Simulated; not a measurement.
# Band extrema and thermoelectric coefficients of BaTiO3, part 2 of 3

How do electrons and holes move in BaTiO3? Find the band edges, their curvature and the transport coefficients against doping.

DFT PBEsol, scalar-relativistic, plane waves, PAW; PAW set soft_1.

So far, gap on the ground-state mesh (eV): step 2 (a first look on a coarse mesh) 1.79; step 3 (relaxing cell and atoms, k-mesh 6×6×6, smearing width 0.02 eV) 1.85. The relaxed cell has a = 3.955, c = 4.045 Å (conventional setting).

The database entry behind the starting cell differs from later determinations by our own check (c/a about 0.6 % short), so it need not match the best structure at ambient conditions.

**5. Band mesh and path**

A mesh of 12×12×12 points at fixed density shows where the extrema lie and feeds the interpolation.

Contents of input.yaml:

```yaml
crystal:
  lattice:
    - [3.9554497689, 0.0, 0.0]
    - [0.0, 3.9554497689, 0.0]
    - [0.0, 0.0, 4.0446412393]
  atoms:
    - { symbol: Ba, position: [0.0, 0.0, -0.0019710101] }
    - { symbol: Ti, position: [0.5, 0.5, 0.4827868088] }
    - { symbol: O, position: [0.5, 0.5, 0.0278369826] }
    - { symbol: O, position: [0.5, 0.0, 0.5171736093] }
    - { symbol: O, position: [0.0, 0.5, 0.5171736093] }
kpoints:
  mp_grid: { grid: [6, 6, 6] }
  band_path:
    path:
      - [[0.0, 0.0, 0.0], [0.0, 0.5, 0.0], [0.5, 0.5, 0.0], [0.0, 0.0, 0.0], [0.0, 0.0, 0.5], [0.0, 0.5, 0.5], [0.5, 0.5, 0.5], [0.0, 0.0, 0.5]]
      - [[0.0, 0.5, 0.0], [0.0, 0.5, 0.5]]
      - [[0.5, 0.5, 0.0], [0.5, 0.5, 0.5]]
    npoints: 8
hamiltonian:
  xc: pbesol
  pseudopotentials: { kind: paw, paw: { folder: soft_1 }, xc_functional: pbe }
scf:
  occupations: { method: gaussian, width: 0.01 }
  n_extra_bands: 11
output:
  eigenvalues: true
  boltztrap: { nscf_kmesh: [12, 12, 12] }
basis:
  ecutwfc: 600.0
checkpoint:
  read: start.run
  write: ck
  compress: false
  write_wavefunctions: false
  write_every: 100000
```

Command:

```
> dft run input.yaml --threads 4 --pin off --max-ram 16384MiB --backend cpu --events-out ev --progress --plain --runs-dir out
```

Numbers of over 12 decimals in the logs are rounded to 6 here.

The program printed:

```text
Warning: checkpoint.read: basis.xc_grid differs: saved 2, current 1 (points along each axis for each point of the dense box; where the key is left out runs that use forces, runs that use the stress, dielectric runs by a finite field, finite-displacement phonons, runs of phonons.displacement_patterns under a GGA or a meta-GGA, phonons by method: dfpt, dielectric runs by the response, runs on support functions, runs on [...]
[...]
Crystal: 5 atoms, lattice volume = 63.281 Å³
Basis set: ecut = 600 eV, 2113 PW (Γ)
Bands: 31, of which v1, the nominal top of the filled ones, is band 20 counted from 1 (19 counted from 0)
Symmetry: 8 space group operations
[...]
k-points: 40 of 216 (time reversal used)
[...]
SCF iter   1: F=—  HF=-10027.654251 eV  |F-HF|=—  |Δ(HF+E_count)|=         —  Δρ=2.56e-6  dr2=9.78e-10  ethr=2.11e-7  ⟨swp⟩=4.2  Hψ=9504  notcnv=0
eigensolver tolerance schedule: the retry pair's looser diagonalisation over-reported the residual by 86493.18 of it (diagonalisation noise at an unbounded share of the residual, at the tolerance the schedule requests for it); recorded, not acted on — ethr = c·dr2/N_el stays at c = 1.0e-1
[...]
SCF iter   6: F=-10027.654251 eV  HF=-10027.654251 eV  |F-HF|=1.82e-12  |Δ(HF+E_count)|=  1.82e-12  Δρ=5.83e-9  dr2=2.06e-14  ethr=1.00e-12  ⟨swp⟩=1.1  Hψ=2718  notcnv=0
SCF 1 converged in 6 iterations: F = -10027.654251 eV  dr2 = 2.06e-14
[...]
NSCF: frozen V_eff on 75 k-points
[...]
SCF converged after 6 iterations
Free energy (F): -10027.654251 eV
[...]
Internal energy: -10027.654251 eV  (E = F + TS)
E sigma→0 (E₀):  -10027.654251 eV
Fermi energy:    11.341748 eV
[...]
--- Band table (eV; the first three rows and the last of 40) ---
  k-point 0: bands = [... 16 lower, 9.1246, 9.9610, 10.0492, 10.0492, 12.2684, 12.6472, 12.6472, 14.6987, ... 7 higher]
  k-point 1: bands = [... 16 lower, 8.9120, 9.4566, 9.9687, 9.9687, 12.2996, 13.0360, 13.0360, 14.6951, ... 7 higher]
  k-point 2: bands = [... 16 lower, 8.5425, 8.7108, 9.8070, 9.8070, 12.3638, 13.7463, 13.7463, 14.6945, ... 7 higher]
  k-point 39: bands = [... 16 lower, 7.9767, 10.1927, 10.1927, 10.4151, 14.7320, 14.7320, 14.7819, 16.9235, ... 7 higher]
```

It took 17 s on 4 threads of Arm Neoverse V2, shared host; peak memory 0.6 GiB; 66 s of CPU time.

This step gave:

| Item | Value |
| --- | --- |
| free energy | -10027.6543 eV |
| energy per atom | -2005.5309 eV |

Electronic bands along the path, in eV, zero at the Fermi level of the run; v1 is the highest filled band, c1 the lowest empty one:

| point | v4 | v3 | v2 | v1 | c1 | c2 | c3 | c4 |
| --- | --- | --- | --- | --- | --- | --- | --- | --- |
| Γ | -2.22 | -1.38 | -1.29 | -1.29 | 0.93 | 1.30 | 1.30 | 3.36 |
| halfway | -2.55 | -2.21 | -1.75 | -1.60 | 1.35 | 1.93 | 1.95 | 3.43 |
| X | -2.87 | -2.67 | -2.08 | -1.90 | 1.41 | 2.73 | 2.80 | 3.40 |
| halfway | -2.61 | -2.44 | -2.02 | -1.43 | 2.00 | 2.81 | 2.89 | 3.87 |
| M | -2.76 | -1.92 | -1.92 | -0.97 | 2.83 | 2.83 | 3.21 | 3.81 |
| halfway | -2.90 | -2.11 | -1.86 | -1.42 | 1.84 | 2.10 | 2.30 | 3.88 |
| Γ | -2.22 | -1.38 | -1.29 | -1.29 | 0.93 | 1.30 | 1.30 | 3.36 |
| halfway | -2.62 | -2.29 | -1.46 | -1.46 | 0.99 | 2.06 | 2.06 | 3.35 |
| Z | -2.96 | -2.94 | -1.61 | -1.61 | 1.05 | 2.74 | 2.74 | 3.35 |
| halfway | -2.42 | -2.23 | -2.05 | -1.60 | 1.99 | 2.76 | 2.79 | 4.03 |
| R | -2.68 | -1.89 | -1.85 | -1.19 | 2.77 | 2.78 | 3.13 | 4.20 |
| halfway | -3.47 | -1.61 | -1.47 | -1.17 | 3.01 | 3.07 | 3.26 | 5.46 |
| A | -3.37 | -1.15 | -1.15 | -0.93 | 3.39 | 3.39 | 3.44 | 5.58 |
| halfway | -3.17 | -1.83 | -1.69 | -1.61 | 2.50 | 2.88 | 2.93 | 5.28 |
| Z | -2.96 | -2.94 | -1.61 | -1.61 | 1.05 | 2.74 | 2.74 | 3.35 |
| jump to X | -2.87 | -2.67 | -2.08 | -1.90 | 1.41 | 2.73 | 2.80 | 3.40 |
| halfway | -2.43 | -2.41 | -2.19 | -1.60 | 2.11 | 2.76 | 2.88 | 4.04 |
| R | -2.68 | -1.89 | -1.85 | -1.19 | 2.77 | 2.78 | 3.13 | 4.20 |
| jump to M | -2.76 | -1.92 | -1.92 | -0.97 | 2.83 | 2.83 | 3.21 | 3.81 |
| halfway | -3.53 | -1.63 | -1.63 | -0.95 | 3.09 | 3.09 | 3.32 | 5.11 |
| A | -3.37 | -1.15 | -1.15 | -0.93 | 3.39 | 3.39 | 3.44 | 5.58 |

On this path the gap is indirect, 1.85 eV, with the valence top at A and the conduction bottom at Γ. The least direct gap is 2.22 eV.

**6. Locating the extrema**

An extremum need not lie on a mesh point. Small steps around each candidate give slope and curvature, and a Newton step moves towards the true extremum.

input.yaml, the sections that differ from step 5:

```yaml
kpoints:
  mp_grid: { grid: [6, 6, 6] }
output:
  eigenvalues: true
  eigenstates:
    kpoints:
      - [0.0, 0.083333333, 0.0]
      - [0.040747843, 0.083333333, 0.0]
      - [0.0, 0.124081177, 0.0]
      - [0.0, 0.083333333, 0.041666667]
      - [0.028813076, 0.11214641, 0.0]
      - [0.028813076, 0.054520257, 0.0]
      - [0.028813076, 0.083333333, 0.029462783]
      - [0.028813076, 0.083333333, -0.029462783]
      - [0.0, 0.11214641, 0.029462783]
      - [0.0, 0.11214641, -0.029462783]
      - [-0.040747843, 0.083333333, 0.0]
      - [0.0, 0.04258549, 0.0]
      - [0.0, 0.083333333, -0.041666667]
      - [-0.028813076, 0.054520257, 0.0]
      - [-0.028813076, 0.11214641, 0.0]
      - [-0.028813076, 0.083333333, -0.029462783]
      - [-0.028813076, 0.083333333, 0.029462783]
      - [0.0, 0.054520257, -0.029462783]
      - [0.0, 0.054520257, 0.029462783]
# crystal, hamiltonian, scf, basis, checkpoint: as in step 5
```

The program printed:

```text
[...]
Crystal: 5 atoms, lattice volume = 63.281 Å³
Basis set: ecut = 600 eV, 2113 PW (Γ)
Bands: 31, of which v1, the nominal top of the filled ones, is band 20 counted from 1 (19 counted from 0)
Symmetry: 8 space group operations
[...]
k-points: 40 of 216 (time reversal used)
[...]
SCF iter   6: F=-10027.654251 eV  HF=-10027.654251 eV  |F-HF|=1.82e-12  |Δ(HF+E_count)|=  1.82e-12  Δρ=5.83e-9  dr2=2.06e-14  ethr=1.00e-12  ⟨swp⟩=1.1  Hψ=2718  notcnv=0
SCF 1 converged in 6 iterations: F = -10027.654251 eV  dr2 = 2.06e-14
[...]
SCF converged after 6 iterations
Free energy (F): -10027.654251 eV
[...]
Internal energy: -10027.654251 eV  (E = F + TS)
E sigma→0 (E₀):  -10027.654251 eV
Fermi energy:    11.341748 eV
[...]
--- Band table (eV; the first three rows and the last of 40) ---
  k-point 0: bands = [... 16 lower, 9.1246, 9.9610, 10.0492, 10.0492, 12.2684, 12.6472, 12.6472, 14.6987, ... 7 higher]
  k-point 1: bands = [... 16 lower, 8.9120, 9.4566, 9.9687, 9.9687, 12.2996, 13.0360, 13.0360, 14.6951, ... 7 higher]
  k-point 2: bands = [... 16 lower, 8.5425, 8.7108, 9.8070, 9.8070, 12.3638, 13.7463, 13.7463, 14.6945, ... 7 higher]
  k-point 39: bands = [... 16 lower, 7.9767, 10.1927, 10.1927, 10.4151, 14.7320, 14.7320, 14.7819, 16.9235, ... 7 higher]
```

It took 4.3 s on 4 threads; peak memory 0.43 GiB.

**7. Search between mesh points**

input.yaml, the sections that differ from step 6:

```yaml
output:
  eigenvalues: true
  eigenstates:
    kpoints:
      - [0.0, 0.053339292, 0.0]
      - [0.013582614, 0.053339292, 0.0]
      - [0.0, 0.066921907, 0.0]
      - [0.0, 0.053339292, 0.013888889]
      - [0.009604359, 0.062943651, 0.0]
      - [0.009604359, 0.043734934, 0.0]
      - [0.009604359, 0.053339292, 0.009820928]
      - [0.009604359, 0.053339292, -0.009820928]
      - [0.0, 0.062943651, 0.009820928]
      - [0.0, 0.062943651, -0.009820928]
      - [-0.013582614, 0.053339292, 0.0]
      - [0.0, 0.039756678, 0.0]
      - [0.0, 0.053339292, -0.013888889]
      - [-0.009604359, 0.043734934, 0.0]
      - [-0.009604359, 0.062943651, 0.0]
      - [-0.009604359, 0.053339292, -0.009820928]
      - [-0.009604359, 0.053339292, 0.009820928]
      - [0.0, 0.043734934, -0.009820928]
      - [0.0, 0.043734934, 0.009820928]
# crystal, kpoints, hamiltonian, scf, basis, checkpoint: as in step 6
```

The program printed:

```text
[...]
Crystal: 5 atoms, lattice volume = 63.281 Å³
Basis set: ecut = 600 eV, 2113 PW (Γ)
Bands: 31, of which v1, the nominal top of the filled ones, is band 20 counted from 1 (19 counted from 0)
Symmetry: 8 space group operations
[...]
k-points: 40 of 216 (time reversal used)
[...]
--- Band table (eV; the first three rows and the last of 40) ---
  k-point 0: bands = [... 16 lower, 9.1246, 9.9610, 10.0492, 10.0492, 12.2684, 12.6472, 12.6472, 14.6987, ... 7 higher]
  k-point 1: bands = [... 16 lower, 8.9120, 9.4566, 9.9687, 9.9687, 12.2996, 13.0360, 13.0360, 14.6951, ... 7 higher]
  k-point 2: bands = [... 16 lower, 8.5425, 8.7108, 9.8070, 9.8070, 12.3638, 13.7463, 13.7463, 14.6945, ... 7 higher]
  k-point 39: bands = [... 16 lower, 7.9767, 10.1927, 10.1927, 10.4151, 14.7320, 14.7320, 14.7819, 16.9235, ... 7 higher]
[key lines of the parts left out:]
SCF converged after 6 iterations
Free energy (F): -10027.654251 eV
Fermi energy:    11.341748 eV
```

Run time: 4.3 s. Hardware: 4 threads; peak memory 0.43 GiB.

**8. Curvature at the band edges**

Central differences along 13 directions give the curvature at each extremum. Two step lengths are used, which the caption names.

input.yaml, the sections that differ from step 7:

```yaml
output:
  eigenvalues: true
  eigenstates:
    kpoints:
      - [0.0, 0.0, 0.0]
      - [0.005036235, 0.0, 0.0]
      - [0.0, 0.005036235, 0.0]
      - [0.0, 0.0, 0.005149797]
      - [0.003561156, 0.003561156, 0.0]
      - [0.003561156, -0.003561156, 0.0]
      - [0.003561156, 0.0, 0.003641457]
      - [0.003561156, 0.0, -0.003641457]
      [... 151 more points cut here ...]
# crystal, kpoints, hamiltonian, scf, basis, checkpoint: as in step 7
```

The program printed:

```text
[...]
Crystal: 5 atoms, lattice volume = 63.281 Å³
Basis set: ecut = 600 eV, 2113 PW (Γ)
Bands: 31, of which v1, the nominal top of the filled ones, is band 20 counted from 1 (19 counted from 0)
Symmetry: 8 space group operations
[...]
k-points: 40 of 216 (time reversal used)
[...]
SCF iter   6: F=-10027.654251 eV  HF=-10027.654251 eV  |F-HF|=1.82e-12  |Δ(HF+E_count)|=  1.82e-12  Δρ=5.83e-9  dr2=2.06e-14  ethr=1.00e-12  ⟨swp⟩=1.1  Hψ=2718  notcnv=0
SCF 1 converged in 6 iterations: F = -10027.654251 eV  dr2 = 2.06e-14
[...]
SCF converged after 6 iterations
Free energy (F): -10027.654251 eV
[...]
Internal energy: -10027.654251 eV  (E = F + TS)
E sigma→0 (E₀):  -10027.654251 eV
Fermi energy:    11.341748 eV
[...]
--- Band table (eV; the first three rows and the last of 40) ---
  k-point 0: bands = [... 16 lower, 9.1246, 9.9610, 10.0492, 10.0492, 12.2684, 12.6472, 12.6472, 14.6987, ... 7 higher]
  k-point 1: bands = [... 16 lower, 8.9120, 9.4566, 9.9687, 9.9687, 12.2996, 13.0360, 13.0360, 14.6951, ... 7 higher]
  k-point 2: bands = [... 16 lower, 8.5425, 8.7108, 9.8070, 9.8070, 12.3638, 13.7463, 13.7463, 14.6945, ... 7 higher]
  k-point 39: bands = [... 16 lower, 7.9767, 10.1927, 10.1927, 10.4151, 14.7320, 14.7320, 14.7819, 16.9235, ... 7 higher]
```

The job ended after 13 s (4 threads; peak memory 0.55 GiB).

This step gave:

| Item | Value |
| --- | --- |
| gap | 1.853 eV |
| least direct gap at the extrema | 2.219 eV |

Principal masses from central differences at 0.008 and 0.03 1/Å; none where several bands meet, where no mass tensor could be fitted or where the gap at the point is too small for a parabola. Band extrema:

| band | point | k1 | k2 | k3 | valleys in the zone | degeneracy | E - E_VBM (eV) | direct gap there (eV) | m1 (m_e) | m2 (m_e) | m3 (m_e) | DOS mass of one valley (m_e) | conductivity mass (m_e) | non-parabolicity (1/eV) |
| --- | --- | --- | --- | --- | --- | --- | --- | --- | --- | --- | --- | --- | --- | --- |
| conduction | Γ | 0 | 0 | 0 | 1 | 1 | 1.853 | 2.219 | 0.404 | 0.404 | 7.65 | 1.08 | 0.59 | - |
| valence | A | -0.5 | -0.5 | -0.5 | 1 | 1 | 0 | 4.317 | 0.804 | 0.804 | 22.4 | 2.44 | 1.18 | - |
| valence | (0,0.05,0) | 0 | 0.0532 | 0 | 4 | 1 | -0.3507 | 2.27 | 0.869 | 1.02 | 1.18 | 1.01 | 1.01 | - |

Cartesian directions of the cell. Directional masses, by row:

| band | point | branch from the edge | offset from the edge (eV) | m along 100 (m_e) | m along 010 (m_e) | m along 001 (m_e) | m along 110 (m_e) | m along 101 (m_e) | m along 011 (m_e) | m along 111 (m_e) |
| --- | --- | --- | --- | --- | --- | --- | --- | --- | --- | --- |
| conduction | Γ | 1 | 0 | 0.404 | 0.404 | 7.55 | 0.404 | 0.768 | 0.768 | 0.59 |
| valence | A | 1 | 0 | 0.804 | 0.804 | 21.6 | 0.803 | 1.55 | 1.55 | 1.18 |
| valence | (0,0.05,0) | 1 | 0 | 1.19 | 0.871 | 1.02 | 1 | 1.09 | 0.941 | 1 |
| valence | (0,0.05,0) | 2 | 0.0497 | - | 0.961 | 2.91 | - | - | 1.44 | - |

The refined gap is 1.853 eV, within a few meV of the value on the ground-state mesh. Spin–orbit coupling is left out, and with these heavy atoms it can move the edges and change the masses.

[end of part 2 of 3]

[Launcher and loader lines and one remark on files are left out of these logs.]

[Logs are printed without paths, hosts, clocks, repeated set-up lines and the standing remarks that a program may print on its own settings, such as how far it seeks lower states.]

[Hosts, paths, dates, database ids (printed as entryN), source tags and the programs' standing remarks are cut or masked in the printed files.]
